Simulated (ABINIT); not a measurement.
# Quasiparticle gap of PbS (Galena) in ABINIT, part 3 of 3

Aim: the G0W0 gap of PbS (Galena) on PBE, step by step.

ABINIT 10.8.3; PBE and many-body steps on it, plane waves. Known limits of the many-body steps: not at the basis limit; model gap, bands may invert with spin-orbit coupling; mesh may overstate the screening; no spin-orbit coupling; coarse k mesh.

So far. Step 4 (Empty states on the mesh, 4×4×4 mesh, 158 bands): On this mesh the gap is 0.362 eV. Step 5 (Screening, 4×4×4 mesh, 150 bands, screening to 163.3 eV): Local fields lower ε∞ by 9 %. On a Γ-centred mesh this coarse the value itself is usually too large, while a short band sum pulls it down.

The database entry behind the starting cell differs from later determinations by our own check (about 0.1 % short), so it need not match the best structure at ambient conditions.

### Step 6. Self-energy, 4×4×4 mesh, 150 bands, screening to 163.3 eV

The self-energy is evaluated for the states that the input lists, and the levels follow from it, in one-shot runs by the linearised quasiparticle equation.

This step: G0W0 on PBE, plane waves, norm-conserving pseudopotentials.

The input, run.abi:

```
acell 3*1.0 Angstrom
rprim 
  0.000000000000 2.965750000000 2.965750000000
  2.965750000000 -0.000000000000 2.965750000000
  2.965750000000 2.965750000000 0.000000000000
ntypat 2
znucl 82 16
natom 2
typat 1 2
xred 
  0.000000000000 0.000000000000 0.000000000000
  0.500000000000 0.500000000000 0.500000000000
pp_dirpath "pseudos"
pseudos "Pb.upf, S.upf"
ecut 32
ngkpt 4 4 4
nshiftk 1
shiftk 0 0 0
kptopt 1
chksymbreak 0
istwfk *1
occopt 1
irdwfk 1
optdriver 4
nband 150
gwcalctyp 0
ecutsigx 32
symsigma 1
nkptgw 2
kptgw 
  0.5000000000 0.0000000000 0.0000000000
  0.0000000000 0.0000000000 0.0000000000
bdgw 
  12 17
  12 17
ecuteps 6
irdscr 1
ppmodel 1
indata_prefix "in"
outdata_prefix "out"
tmpdata_prefix "tmp"
```

Run with:

```
> OMP_NUM_THREADS=1 mpirun -n 4 abinit run.abi > log
```

Numbers of over 12 decimals in the logs are rounded to 6 here.

Output:

```text
.Version 10.8.3 of ABINIT. v10.8.2 released Aug 2026.

 Symmetries : space group Fm -3 m (#225); Bravais cF (face-center cubic)
[... echo of the input left out ...]
== DATASET  1 ==================================================================
-   mpi_nproc: 4, omp_nthreads: 1 (-1 if OMP is not activated)

--- !DatasetInfo
iteration_state: {dtset: 1, }
dimensions: {natom: 2, nkpt: 8, mband: 150, nsppol: 1, nspinor: 1, nspden: 1, mpw: 3071, }
cutoff_energies: {ecut:  32.0, pawecutdg:  -1.0, }
electrons: {nelect:   2.80000000E+01, charge:   0.00000000E+00, occopt:   1.00000000E+00, tsmear:   1.00000000E-02, }

 SIGMA: Calculation of the GW corrections

 Based on a program developped by R.W. Godby, V. Olevano, G. Onida, and L. Reining.
 Incorporated in ABINIT by V. Olevano, G.-M. Rignanese, and M. Torrent.
.Using double precision arithmetic ; gwpc =  8

[... cell and pseudopotentials left out ...]
--------------------------------------------------------------------------------

 ==== K-mesh for the wavefunctions ====
 Number of points in the irreducible wedge :     8
[... list of points left out ...]
 Together with 48 symmetry operations and time-reversal symmetry
 yields    64 points in the full Brillouin Zone.

 ==== Q-mesh for screening function ====
 Number of points in the irreducible wedge :     8
[... list of points left out ...]
 Together with 48 symmetry operations and time-reversal symmetry
 yields    64 points in the full Brillouin Zone.

 vcoul_init : cutoff-mode = AUXILIARY_FUNCTION
 q-points for optical limit:   1
     1)      0.000010    0.000020    0.000030
 setmesh: FFT mesh size selected  =    45x   45x   45
          total number of points  =        91125

 Number of electrons calculated from density =   28.0000; Expected =   28.0000
 average of density, n =  0.079529
 r_s =    1.4425
 omega_plasma =   27.2032 [eV]

 === KS Band Gaps ===
  >>>> For spin  1
   Minimum direct gap =   0.3621 [eV], located at k-point      :   0.5000  0.0000  0.0000
   Fundamental gap    =   0.3621 [eV], Top of valence bands at :   0.5000  0.0000  0.0000
                                       Bottom of conduction at :   0.5000  0.0000  0.0000
 SIGMA fundamental parameters:
 PLASMON POLE MODEL  1
 number of plane-waves for SigmaX                 3071
 number of plane-waves for SigmaC and W            259
 number of plane-waves for wavefunctions          3071
 number of bands                                   150
 number of independent spin polarizations            1
 number of spinorial components                      1
 number of k-points in IBZ                           8
 number of q-points in IBZ                           8
 number of symmetry operations                      48
 number of k-points in BZ                           64
 number of q-points in BZ                           64
 number of frequencies for dSigma/dE                 9
 frequency step for dSigma/dE [eV]                0.25
 number of omega for Sigma on real axis              0
 max omega for Sigma on real axis  [eV]           0.00
 zcut for avoiding poles [eV]                     0.10

 EPSILON^-1 parameters (SCR file):
 dimension of the eps^-1 matrix on file            259
 dimension of the eps^-1 matrix used               259
 number of plane-waves for wavefunctions          3071
 number of bands                                   150
 number of q-points in IBZ                           8
 number of frequencies                               2
 number of real frequencies                          1
 number of imag frequencies                          1

 matrix elements of self-energy operator (all in [eV])

 Perturbative Calculation

--- !SelfEnergy_ee
iteration_state: {dtset: 1, }
kpoint     : [   0.500,    0.000,    0.000, ]
spin       : 1
KS_gap     :    0.362
QP_gap     :    0.587
Delta_QP_KS:    0.225
data: !SigmaeeData |
     Band     E0 <VxcDFT>   SigX SigC(E0)      Z dSigC/dE  Sig(E)    E-E0       E
       12   5.324 -13.032 -15.902   2.068   0.766  -0.306 -13.646  -0.614   4.710
       13   5.324 -13.032 -15.902   2.068   0.766  -0.306 -13.646  -0.614   4.710
       14   7.111 -13.948 -15.279   0.842   0.782  -0.278 -14.330  -0.383   6.728
       15   7.473  -9.983  -6.606  -3.573   0.806  -0.240 -10.141  -0.158   7.316
       16   9.069 -10.961  -7.215  -3.722   0.806  -0.240 -10.941   0.020   9.089
       17   9.069 -10.961  -7.215  -3.722   0.806  -0.240 -10.941   0.020   9.089

--- !SelfEnergy_ee
iteration_state: {dtset: 1, }
kpoint     : [   0.000,    0.000,    0.000, ]
spin       : 1
KS_gap     :    7.387
QP_gap     :    8.165
Delta_QP_KS:    0.779
data: !SigmaeeData |
     Band     E0 <VxcDFT>   SigX SigC(E0)      Z dSigC/dE  Sig(E)    E-E0       E
       12   4.934 -12.644 -15.658   2.214   0.765  -0.308 -13.255  -0.611   4.323
       13   4.934 -12.644 -15.658   2.214   0.765  -0.308 -13.255  -0.611   4.323
       14   4.934 -12.644 -15.658   2.214   0.765  -0.308 -13.255  -0.611   4.323
       15  12.321 -12.025  -7.002  -4.810   0.785  -0.274 -11.858   0.168  12.489
       16  12.321 -12.025  -7.002  -4.810   0.785  -0.274 -11.858   0.168  12.489
       17  12.321 -12.025  -7.002  -4.810   0.785  -0.274 -11.858   0.168  12.489

== END DATASET(S) ==============================================================
================================================================================

 -outvars: echo values of variables after computation  --------
           etotal      0.0000000000E+00
            nband         150
             nkpt           8
          spgroup         225
 [... the other variables as echoed above ...]

 Calculation completed.
```

Wall time 20 s (4 MPI ranks of Arm Neoverse V1, shared host); peak memory 1.1 GiB; 78 s of CPU time.

Numbers from this step:

| Quantity | Value |
| --- | --- |
| G0W0 gap on the points computed | 0.5880 eV |
| starting gap on the mesh | 0.3621 eV |
| k of the valence top | 0.5, 0, 0 |
| k of the conduction bottom | 0.5, 0, 0 |
| Z at the valence top | 0.782 |
| Z at the conduction bottom | 0.806 |
| least direct G0W0 gap on the computed points | 0.5880 eV |

The gap on the mesh goes from 0.36 eV to 0.59 eV, a correction of +0.23 eV.

Limits: finite bands, cutoff and mesh; model gap, bands may invert with spin-orbit coupling; no spin-orbit coupling; coarse k mesh. v1 is the top filled band, c1 the lowest empty one. Levels before and after the correction, in eV, zero at the valence-band top of each column:

```
           conduction bottom  valence top
Kohn-Sham               0.36         0.00
     G0W0               0.59         0.00
```

```
                     level  energy (eV)
Kohn-Sham  (0.5 0 0) v3-v2       -1.786
Kohn-Sham     (0.5 0 0) v1        0.000
Kohn-Sham     (0.5 0 0) c1        0.362
Kohn-Sham  (0.5 0 0) c2-c3        1.958
     G0W0  (0.5 0 0) v3-v2       -2.018
     G0W0     (0.5 0 0) v1        0.000
     G0W0     (0.5 0 0) c1        0.588
     G0W0  (0.5 0 0) c2-c3        2.361
```

### Step 7. Where the time went

Times are wall times on 4 MPI ranks of Arm Neoverse V1, shared host, good to a factor of about two.

```
                          step  time  share  memory (GiB)
                  ground state  13 s    8 %          0.32
bands along the symmetry lines  23 s   14 %           0.3
      empty states on the mesh  51 s   31 %           2.2
                     screening  55 s   34 %           1.1
                   self-energy  20 s   12 %           1.1
```

### Step 8. Results

```json
{"PBE gap": "0.36 eV, direct", "G0W0 gap on the mesh": "0.59 eV", "GW settings": "4×4×4 mesh, 150 bands, screening to 163.3 eV, Godby-Needs plasmon pole", "known limits": "not at the basis limit; model gap, bands may invert with spin-orbit coupling; mesh may overstate the screening; no spin-orbit coupling; coarse k mesh"}
```

G0W0 moves the gap on the mesh from 0.36 eV to 0.59 eV (+0.23 eV), with Z of 0.78 and 0.81 at the edges. Local fields lower the RPA ε∞ on this mesh from 77.89 to 71.22; a Γ-centred mesh this coarse tends to raise both, most where the direct gap is narrow, while a short band sum lowers them. Only 2 of the mesh's irreducible points were corrected, so a valley elsewhere could overtake. Bands and cutoff are finite, so the gap is not at the basis limit. The miss can reach some tenths of an eV and take either sign; the mesh is an error of its own. In the G0W0 run levels were corrected at 2 k points alone, so a gap called «on the mesh» is the least over those, and an edge elsewhere would be missed. The 4×4×4 mesh is coarse for this cell, which bears on the long-range parts of exchange and screening. Where an edge is built on 6p states of lead, bismuth or thallium, scalar-relativistic gaps usually stand too wide, by a few tenths to over one eV. With atoms this heavy and so narrow a gap, spin-orbit coupling can invert the bands. These scalar-relativistic gaps are then model values, not to be set against experiment, and a spin-orbit change taken from DFT can't simply be added. The RPA ε∞ on this mesh reaches over 25; with a narrow direct gap a coarse mesh can overstate it, and the correction is then too small.

[Paths, hosts, dates, memory and timing lines, banners, echoed tables and standing remarks are left out of the program output.]

[Logs are printed without paths, hosts, clocks, repeated set-up lines and the standing remarks that a program may print on its own settings, such as how far it seeks lower states.]

[Runs of the session that timed out or met a known fault of the program may be left out.]

[Hosts, paths, dates, database ids (printed as entryN), source tags and the programs' standing remarks are cut or masked in the printed files.]

[G0W0 gaps are taken among the corrected bands and points alone; a level outside them can change the order at an edge.]

[Where the unnamed code stands beside ABINIT at settings called matched, ABINIT's density can come from a denser mesh and the files from another edition; pairs whose starting gaps differed by over 0.03 eV were left out, so agreement reads better than it is.]
